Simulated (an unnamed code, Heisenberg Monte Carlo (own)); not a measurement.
**From J_ij to an ordering temperature, by hand: MnSe**

Given the computed couplings of MnSe, work out by hand what they imply, and check the program's own numbers.

Calculated with the unnamed code; PBEsol with U = 4 eV on Mn d; plane-wave spin-polarised DFT, collinear, PAW, exchange couplings from one run's states; PAW set soft_1.

**What experiment says.**

For MnSe, NaCl-type cubic (powder), “Structural and Magnetic Phase Transitions in MnTe-MnSe solid solutions” (2014, arxiv:1410.6562) quotes earlier work: ordering temperature (Neel temperature of cubic phase) about 130 K [literature value; sample partly (30%) converted to NiAs phase below about 270 K, stacking …].

The database entry behind the starting cell differs from later determinations by our own check (about 0.4 % short), so it need not match the best structure at ambient conditions.

In doubt: couplings from runs with rigid moments are approximate, which bears on exchange couplings and what follows from them.

## (1) Starting point

It takes space group Fm-3m (No. 225, cubic). Conventional cell: a = 5.440 Å, b = 5.440 Å, c = 5.440 Å, α = 90.00°, β = 90.00°, γ = 90.00°. Nearest to Mn lie 6 Se at 2.72 Å. Se has 6 Mn at 2.72 Å nearest. Farther neighbours and most contacts between anions are not listed.

## (2) The couplings

input.yaml reads:

```yaml
crystal:
  lattice:
    - [0.0, 2.72, 2.72]
    - [2.72, 0.0, 2.72]
    - [5.44, 5.44, 0.0]
  atoms:
    - { symbol: Mn, position: [0.0, 0.0, 0.0], spin: 4.5 }
    - { symbol: Mn, position: [0.0, 0.0, 0.5], spin: -4.5 }
    - { symbol: Se, position: [0.5, 0.5, 0.25] }
    - { symbol: Se, position: [0.5, 0.5, 0.75] }
magnetization:
  spin_polarized: true
kpoints:
  mp_grid: { grid: [10, 10, 5] }
  band_path:
    path:
      - [0.0, 0.0, 0.0]
      - [0.0, 0.0, -0.5]
      - [0.3125, 0.625, 0.125]
      - [0.3125, 0.6875, 0.5]
      - [0.5, 0.5, 0.5]
      - [0.0, 0.0, 0.0]
      - [0.34375, 0.6875, 0.6875]
    npoints: 11
hamiltonian:
  xc: pbesol
  hubbard:
    sites: [{ species: Mn, l: d, u_eff: 4.0, starting_ns: occupation_matrices }]
    projectors: ortho-atomic
  pseudopotentials: { kind: paw, paw: { folder: soft_1 }, xc_functional: pbe }
scf:
  occupations: { method: fermi_dirac, width: 0.05 }
  lower_state_search: "off"
output:
  write_bands: true
  eigenstates:
    nscf_kmesh: { grid: [10, 10, 5] }
    top_band: c62
    exchange_couplings: { magnetic: [{ species: Mn }] }
checkpoint:
  read: ground.run
```

Run with:

```
> dft run input.yaml --threads 4 --pin off --max-ram 8192MiB --backend cpu --events-out ev --progress --plain --runs-dir out
```

Numbers of over 12 decimals in the logs are rounded to 6 here.

The log of the run:

```text
hamiltonian.hubbard.sites[].starting_ns: atoms 0, 1 take their starting occupation matrices from occupation_matrices, whose run converged
Engine: dft, x86_64-unknown-linux-gnu
Pseudopotentials: kind: paw
Pseudopotential: Mn, paw, valence charge 15, recommended cutoff 420 eV (normal), soft_1/Mn.paw
Pseudopotential: Se, paw, valence charge 16, recommended cutoff 420 eV (normal), soft_1/Se.paw
[...]
k-point 1 ↑: bands = [... 27 lower, 8.9704, 8.9704, 9.8417, 9.8417, 12.8243, 12.9859, 12.9859, 13.0714, ... 8 higher]
  k-point 2 ↑: bands = [... 27 lower, 8.7497, 8.7497, 10.1146, 10.1146, 12.7018, 12.9196, 12.9196, 13.5924, ... 8 higher]
  k-point 57 ↓: bands = [... 27 lower, 6.5446, 7.1663, 7.9778, 9.1247, 12.4059, 13.2818, 13.3792, 13.4231, ... 8 higher]
Occupation matrices written to <dir>
[key lines of the parts left out:]
SCF converged after 2 iterations
Magnetization: 0.0000 μB (31.0000 up, 31.0000 down)
Free energy (F): -18585.324464 eV
Fermi energy:    10.829302 eV
```

Wall time 2.5 min (4 threads of Intel Xeon 6975P-C (Granite Rapids), shared host); peak memory 2.3 GiB; 9.7 min of CPU time.

This run about the antiferromagnetic state, at constrained moments, gave the couplings below. The convention is E = −Σ J_ij e_i·e_j over ordered pairs of unit vectors, so every pair counts twice and J > 0 favours parallel moments. The Mn atoms that carry the moments see the same couplings, so one of them stands for all; s is +1 for neighbours whose moment is parallel in this state and −1 for opposed ones.

| distance (Å) | neighbours z | s | J (meV) |
| --- | --- | --- | --- |
| 3.85 | 6 | +1 | 0.134 |
| 3.85 | 6 | -1 | 0.153 |
| 5.44 | 6 | -1 | -1.92 |
| 6.66 | 12 | +1 | -0.13 |
| 6.66 | 12 | -1 | -0.15 |
| 7.69 | 6 | +1 | -0.295 |
| 7.69 | 6 | +1 | -0.315 |
| 8.60 | 12 | +1 | -0.11 |
| 8.60 | 12 | -1 | -0.105 |
| 9.42 | 6 | -1 | -0.0325 |
| 9.42 | 2 | -1 | -0.0375 |

Shells beyond 9.42 Å are left out: from this cut on the running sum stays, over the next shells, within 2.5 % of the sum out to 10.9 Å, so closeness to the program's value is partly built in; the exercise shows the formula.

## (3) Mean-field temperature

In mean field each spin sees h = 2 J₀ m along its own direction, with J₀ = Σ z s J (the 2 comes from counting each pair twice). For classical unit spins m = coth x − 1/x with x = h/k_BT, which is x/3 for small x, so order sets in at k_BT = 2 J₀/3.

| distance (Å) | z × s × J | term (meV) | running J₀ (meV) | 2 J₀/3k_B (K) |
| --- | --- | --- | --- | --- |
| 3.85 | 6 × (+1) × (0.134) | 0.804 | 0.804 | 6.22 |
| 3.85 | 6 × (-1) × (0.153) | -0.918 | -0.114 | -0.882 |
| 5.44 | 6 × (-1) × (-1.92) | 11.5 | 11.4 | 88.2 |
| 6.66 | 12 × (+1) × (-0.13) | -1.56 | 9.85 | 76.2 |
| 6.66 | 12 × (-1) × (-0.15) | 1.80 | 11.6 | 90.1 |
| 7.69 | 6 × (+1) × (-0.295) | -1.77 | 9.88 | 76.4 |
| 7.69 | 6 × (+1) × (-0.315) | -1.89 | 7.99 | 61.8 |
| 8.60 | 12 × (+1) × (-0.11) | -1.32 | 6.67 | 51.6 |
| 8.60 | 12 × (-1) × (-0.105) | 1.26 | 7.93 | 61.3 |
| 9.42 | 6 × (-1) × (-0.0325) | 0.195 | 8.12 | 62.8 |
| 9.42 | 2 × (-1) × (-0.0375) | 0.075 | 8.20 | 63.4 |

With k_B = 0.08617 meV/K: T = 2 × 8.196 / (3 × 0.08617) = 63.4 K. The program, summing all shells, gives 64.5 K.

## (4) A check against total energies

The energy of a collinear order is −Σ z s J a spin, with the signs s of that order. Summed by program over every pair out to 10.9 Å, against the free energies of self-consistent runs at a smearing of 0.05 eV (meV a magnetic atom, above «antiferro q=(0,0,1/2) +−»; q in fractions of the reciprocal vectors of the smallest cell):

| typed order | from the couplings | self-consistent | largest moment (μB) |
| --- | --- | --- | --- |
| antiferro q=(0,1/2,1/2) +− | 22.2 | 28.6 | 4.53 |
| ferro + | 27.8 | 38.2 | 4.56 |

## (5) Results

| Item | Value |
| --- | --- |
| J₀ from the table | 8.20 meV |
| mean-field temperature by hand | 63.4 K |
| mean-field temperature of the program | 64.5 K |

**Reading.** The table gives J₀ = 8.20 meV and a mean-field temperature of 63.4 K, 1.7 % from the program's value. Summed by distance, the neighbours at 5.44 Å support the order most, with 11.5 meV. The negative terms, 5 of 11, work against the order and lower J₀ by 7.46 meV together. The couplings miss the energies of the other orders by up to 27 %; leaving out the last 1 Å of pairs moves the sums by up to 0.0444 meV. Fluctuations lower the estimate: 34.7 K by Tyablikov, 36.1 K by Monte Carlo (own code), smoothed heat-capacity peak and 39.5 K by its susceptibility peak, against 64.5 K in mean field. Possible causes of the miss against experiment: the U used is a customary value (see the range over U); classical spins order lower than quantum ones.

**Limits.** The temperatures are classical; the common factor (S+1)/S = 1.4 would raise each of them, so which level comes nearest to experiment can rest on a cancellation. On simple test lattices, Monte Carlo cells of this size put the heat-capacity peak about 5 % under the transition. In sibling runs with other settings (the kind of rotation, the Hubbard U and strain; 1 of 12 at rigid moments) the mean-field temperature, where this order stays the lowest by its couplings, runs from 83.6 to 227 K; it is not, or not firmly, in 6 (U = 6 eV on Mn d, isotropic strain +2 %, isotropic strain -4 % and U = 5 eV on Mn d, among others). This exercise is set only for crystals whose listed pairs give the program's mean-field value within 4 %, so that agreement is no test of the method. Temperatures are for classical spins of fixed length. The cell is a database entry; whether it is the phase that this substance takes at low temperature was not checked, so the results belong to this structure alone. The program's own search for lower states was off in the run that this rests on.

Calculation against experiment:

| quantity | measured | mean field, by hand | Tyablikov | Monte Carlo (own code), smoothed heat-capacity peak | its susceptibility peak |
| --- | --- | --- | --- | --- | --- |
| ordering temperature (K) | 130 | 63 (-51.2 %) | 35 (-73.3 %) | 36 (-72.3 %) | 40 (-69.6 %) |

Measured values from arxiv:1410.6562 (2014).

Verdict: For the ordering temperature, of the levels listed nearest comes mean field, by hand (-51.2 %) and farthest Tyablikov (-73.3 %). No cell relaxation is part of this session.

[Logs and program files are shortened in this print: banners, set-up blocks, solver, clock and traceback lines can be left out without a mark of their own.]

[Logs are printed without paths, hosts, clocks, repeated set-up lines and the standing remarks that a program may print on its own settings, such as how far it seeks lower states.]

[Hosts, paths, dates, database ids (printed as entryN), source tags and the programs' standing remarks are cut or masked in the printed files.]

[Where a cell is said to come from a database of computed structures, the database is the Materials Project.]
